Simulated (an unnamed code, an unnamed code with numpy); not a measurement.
# AlN: strain of the first free axis against imposed strain, fitted and tested on a withheld row

System: AlN, 1 Al and 1 N in the cell. From the study “AlN under biaxial strain, [001] free”.

Method: DFT r2SCAN, scalar-relativistic, plane waves, PAW; PAW set soft_1 (unnamed code). Settings shared by all rows: cutoff 600 eV, 8×8×8 k-mesh. Under compression the gap changes by -9 meV for each per cent of compression (line through 5 points, worst residual 2 meV). Under tension the gap changes by -260 meV for each per cent of tension (line through 5 points, worst residual 5 meV). The strain splits the valence top: the next level lies 65 meV below it at -0.5 % and 66 meV below it at +0.5 %. Without spin–orbit coupling, spacings that are not well above its splitting, and the hole masses, are not those of the real crystal. Semilocal functionals usually give gaps that are too small, and light masses that are too light along with them.

In-plane strain imposed, axis [001] free.

The table, with one value held back:

```csv
imposed strain,strain of the first free axis
-0.02,0.01638
-0.015,0.01204
-0.01,0.00792
-0.005,0.00390
0,0.00000
0.005,-0.00381
0.01,-0.00746
0.015,-0.01107
0.02,?
```

**Question.** Fit the rows given and predict the strain of the first free axis at imposed strain = 0.02.

**Law.** Within linear elasticity a free axis answers in proportion to the imposed strain x; a constant takes up the residual stress of the start and a quadratic term the anharmonic part. In symbols, η = c0 + c1 x + c2 x².

**Fit.** Least squares on 8 rows gives c0 = -1.4524e-5, c1 = -0.770905 and c2 = 2.3619.

```csv
imposed strain,computed,fit,computed − fit
-0.02,0.01638,0.016348,0.000032
-0.015,0.01204,0.012080,-0.000040
-0.01,0.00792,0.007931,-0.000011
-0.005,0.00390,0.003899,0.000001
0,0.00000,-0.000015,0.000015
0.005,-0.00381,-0.003810,0.000000
0.01,-0.00746,-0.007487,0.000027
0.015,-0.01107,-0.011047,-0.000023
```

The ratio is c1 = -0.771, which is −2C12/C11.

**Prediction.** At imposed strain = 0.02 the law predicts -0.014488. The computed value is -0.01454, 0.000052 below the prediction (0.4 % of it). The row lies beyond the fitted rows, so this is an extrapolation. The miss is 2.3 times the rms residual of the fit, 0.000023.

Measured cost of this study's runs, whether or not they are used above (unnamed code, r2SCAN, AlN, 2 atoms, k-mesh 8×8×8, cutoff 600 eV), all on 4 threads of Arm Neoverse V1, shared host:

| run | dense mesh | runs | wall time |
| --- | --- | --- | --- |
| SCF | – | 22 | 0.57 to 0.8 s each |
| cell relaxation | – | 2 | 0.99 to 2.2 s each |
| SCF, dense-mesh levels and bands, from a saved state | 16×16×16 | 1 | 1.1 s |
| SCF and states at listed k-points, from a saved state | – | 9 | 0.84 to 1.2 s each |
| SCF, dense-mesh levels and bands, from a saved state | 12×12×12 | 8 | 1.3 s each |

Each time is that of one step. Some steps read the files of earlier runs, which need not all be listed here.

[Launcher and loader lines and one remark on files are left out of these logs.]

[Logs are printed without paths, hosts, clocks, repeated set-up lines and the standing remarks that a program may print on its own settings, such as how far it seeks lower states.]

[Hosts, paths, dates, database ids (printed as entryN), source tags and the programs' standing remarks are cut or masked in the printed files.]
